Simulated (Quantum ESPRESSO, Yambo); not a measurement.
# Quasiparticle renormalisation factor Z of diamond near the gap from a single-pole model of the screening

## What is wanted

A one-shot GW correction to a band energy is the self-energy less the exchange-correlation potential, multiplied by a factor Z. The same Z is the share of spectral weight left in the main photoemission peak. This memo asks what Z is at the band edges of diamond if only the valence density and the dielectric constant ε∞ are known.

The quasiparticle energy E solves E = ε + Σ(E) − v_xc, where ε is the Kohn-Sham energy. Expanding Σ to first order about ε gives

E − ε = Z [Σ(ε) − v_xc], Z = 1/(1 − Σ′)

Bare exchange does not depend on energy, so only the correlation part Σᶜ contributes to the slope Σ′.

## The model

Below, e² stands for e²/4πε₀, and R = ħ²q²/2m₀ is the free recoil energy.

**One pole.** The homogeneous model drops local fields and gives the inverse dielectric function a single pole at each wavenumber:

ε⁻¹(q,ω) − 1 = ω_p²/(ω² − ω̃_q²)

At high frequency this tends to ω_p²/ω², as it must for free electrons. At ω = 0 it must equal 1/ε(q) − 1, hence

ω̃_q = ω_p/√(1 − 1/ε(q))

Splitting into partial fractions and multiplying by v(q) = 4πe²/q² gives the screened interaction less the bare one:

Wᶜ = A [1/(ħω − ħω̃_q) − 1/(ħω + ħω̃_q)], A = v(q)(1 − 1/ε(q)) ħω̃_q/2

**Self-energy.** The starting equation is Σᶜ(E) = (i/2π)∫dE′ G(E + E′) Wᶜ(E′), with the contour closed in the upper half-plane. The pole of Wᶜ at −ħω̃_q gives A/(E − ε_m − ħω̃_q) for every state m. For a filled state the pole of G also lies inside; it cancels this term and leaves A/(E − ε_m + ħω̃_q). With M_m the matrix element of exp(iq·r) between the edge state and m,

Σᶜ(E) = ∫d³q/(2π)³ Σ_m |M_m|² A/(E − ε_m ± ħω̃_q)

where plus is for filled states and minus for empty ones. Both kinds give a negative slope. At a band edge, E = ε, every squared denominator is (ħω̃_q + |ε_m − ε|)².

**Closure.** Replacing |ε_m − ε| by R lets the states be summed, since Σ_m |M_m|² = 1. The angular integral gives 4πq²dq, which cancels the q² in v(q):

−Σ′ = (2e²/π) ∫dq f(q), f = (1 − 1/ε) ħω̃_q/[2(ħω̃_q + R)²]

**Static screening.** The remaining function is an interpolation, not a derivation:

ε(q) = 1 + [1/(ε∞ − 1) + q²/q_TF² + (R/ħω_p)²]⁻¹

The first term fixes the long-wave limit. The second is Thomas-Fermi screening, with q_TF² = 4k_F/(πa_B) and k_F = (3π²n)^(1/3). The third is the short-wave limit: n electrons at rest give ε − 1 = v(q)·2n/R, which equals (ħω_p/R)².

## Working

The cell is the measured one; the starting structure was taken from the Crystallography Open Database.

| quantity | symbol | value | unit | origin |
| --- | --- | --- | --- | --- |
| volume of the cell | V | 11.34 | Å³ | from the cell |
| valence electrons in the cell: 2 C × 4 | N | 8 | – | counted from the periodic table |
| origin of the cell | cell | measured (diffraction) | – | structure |
| k-point mesh of the calculation | k | 8×8×8 | – | setting of the run |
| RPA dielectric constant with local fields on the mesh of the run | ε_∞ | 5.787 | – | computed [1] |
| Kohn-Sham gap on the mesh | E_g | 4.190 | eV | computed [2] |
| frequency treatment of the reference | ω | Godby-Needs plasmon pole | – | setting of the run |

[1] Computed: Yambo 5.3.0, RPA response with local fields on PBE, plane waves, norm-conserving pseudopotentials.

[2] Computed: Yambo 5.3.0, G0W0 on PBE, plane waves, norm-conserving pseudopotentials.

Constants: ħ^2/2m_0 = 3.81 eV Å²; e^2/4πε_0 = 14.4 eV Å; a_B = 0.52918 Å.

The valence-electron density is

n = N/V = 8/11.34 Å³ = 0.7055 Å⁻³

The plasma energy follows from (ħω_p)² = 8πn e² (ħ²/2m₀), with 8πn = 17.73 Å⁻³:

ħω_p = √(17.73 × 14.4 × 3.81) eV = 31.19 eV

For the Thomas-Fermi wavenumber, 3π²n = 20.89 Å⁻³ and πa_B = 1.662 Å:

q_TF = √(4 × 20.89^(1/3)/1.662) Å⁻¹ = 2.574 Å⁻¹

In the long-wave limit the pole lies at

ħω̃₀ = 31.19 eV/√(1 − 1/5.787) = 34.3 eV

This is also the model's estimate of how far the plasmon satellite lies below a valence peak.

The integral is taken by the midpoint rule in steps of 0.5 Å⁻¹. At q = 0.25 Å⁻¹, for example, R = 3.81 × 0.25² = 0.238 eV, the interpolation gives 1/ε = 0.179, and the pole is at 31.19/√(1 − 0.179) = 34.4 eV. Then

f = (1 − 0.179) × 34.4/[2 × (34.4 + 0.238)²] eV⁻¹ = 0.0118 eV⁻¹

model screening and integrand at the centres of intervals of 0.5 1/Å (from the model's formulas):

| q (1/Å) | 1/ε | ħω̃ (eV) | recoil (eV) | integrand (1/eV) |
| --- | --- | --- | --- | --- |
| 0.25 | 0.179 | 34.4 | 0.238 | 0.0118 |
| 0.75 | 0.230 | 35.5 | 2.14 | 0.00963 |
| 1.25 | 0.325 | 38.0 | 5.95 | 0.00664 |
| 1.75 | 0.448 | 42.0 | 11.7 | 0.00403 |
| 2.25 | 0.575 | 47.8 | 19.3 | 0.00226 |
| 2.75 | 0.688 | 55.8 | 28.8 | 0.00122 |
| 3.25 | 0.776 | 65.9 | 40.2 | 6.55×10⁻⁴ |
| 3.75 | 0.841 | 78.2 | 53.6 | 3.58×10⁻⁴ |
| 4.25 | 0.886 | 92.4 | 68.8 | 2.03×10⁻⁴ |

The last column adds up to 0.0368 eV⁻¹. The part beyond the table would add about one per cent. The slope and Z are

−Σ′ = (2 × 14.4/π) × 0.0368 × 0.5 = 0.169

Z = 1/(1 + 0.169) = 0.855

## Comparison and doubt

The reference is a G₀W₀ calculation on PBE with a Godby-Needs plasmon pole, not a measurement.

| quantity | by hand | reference | unit | hand value less reference |
| --- | --- | --- | --- | --- |
| Z, against G₀W₀ at the valence-band top | 0.855 | 0.834 (a) | – | +0.021 (+2.5 %) |
| Z, against the conduction-band bottom | 0.855 | 0.843 (a) | – | +0.012 (+1.4 %) |
| slope, against the mean of the two edges | 0.169 | 0.193 (a) | – | −0.0240 (−12.4 %) |

(a) Full calculation, as in [2].

Z is too high by 0.021 at the valence edge and by 0.012 at the conduction edge. The slope is the stricter test, because Z stays near one for any small slope: it is 12.4 % too low.

**Position of the pole.** This error has the right sign. At small q the true slope contains the mean of 1/ω over the loss spectrum, weighted by each loss's share of the static screening. The model uses 1/ω_rms instead, and the mean of 1/ω is never smaller than that. Interband losses below the plasmon therefore raise the slope. The reference also has one pole per matrix element, but fits it at zero and at one imaginary frequency iu. That fit averages ω²/(ω² + u²), which is concave in ω², so for a diagonal element with the same sum rule its pole lies at or below the model's. With the static screening held fixed, the slope varies roughly as the power −0.8 of the pole energy; a pole about 15 % lower would account for the whole miss. That it does so is conjecture.

**Closure.** Its errors have opposing signs. The free recoil is the mean of the signed energy differences, so the mean of their absolute values is larger, and the model slope is too high on this count. Using one mean energy in place of a spread makes it too low. The net sign is not settled here.

The dielectric constant is not a likely cause: a 5 % change in ε∞ moves the slope by less than 2 %. The difference between the two edges lies outside a homogeneous model, which has no bonds in which to place the states.

## Answer for use

From density and ε∞ alone, Z is 0.855, probably too high by one or two hundredths. On a self-energy correction of 1 eV that is an error of roughly 0.02 eV. Where the edges must be distinguished, the computed values 0.834 (valence) and 0.843 (conduction) are preferable.

A better number needs a full-frequency G₀W₀ calculation, converged in k-points and empty states, since the present reference cannot test the one-pole form itself. A measured loss spectrum at several q could replace the model pole. Photoemission could test the satellite weight once losses of the outgoing electron are separated.

## Range of validity

- **Energy:** the formula is for states near the gap. Deep in the valence band, or high enough in the conduction band to emit a plasmon, denominators shrink and the full Σ(E) is needed.
- **Temperature and lattice coupling:** thermal energies are negligible beside 34.3 eV. Within roughly 0.2 eV of an edge, however, coupling to the stiff optical phonons adds its own slope, which needs an electron-phonon self-energy.
- **Doping:** the material must be insulating. Metallic boron doping adds a low-energy carrier plasmon and intraband screening, which need a second pole.
- **Size:** the integral comes mostly from q below about 2 Å⁻¹. Crystals many nanometres across are bulk-like; in smaller ones, surface and surroundings change the screening.
- **Coupling strength:** one dominant quasiparticle peak needs a slope well below one, and the linear expansion needs a slope nearly constant over the correction. Where the slope varies, the quasiparticle equation must be solved without linearising.

Measured cost of this study's runs, whether or not they are used above (PBE, C, 2 atoms, cutoff 74 Ry), all on 8 MPI ranks of Arm Neoverse N1, shared host:

| program | run | k-mesh | bands | wall time |
| --- | --- | --- | --- | --- |
| Quantum ESPRESSO's pw.x | SCF | 10×10×10 | – | 2.1 s |
| Quantum ESPRESSO's pw.x | states at fixed density | 8×8×8 | 29 | 1.9 s |

Each time is that of one step. Some steps read the files of earlier runs, which need not all be listed here.

[This study's Quantum ESPRESSO runs used version 7.5.]
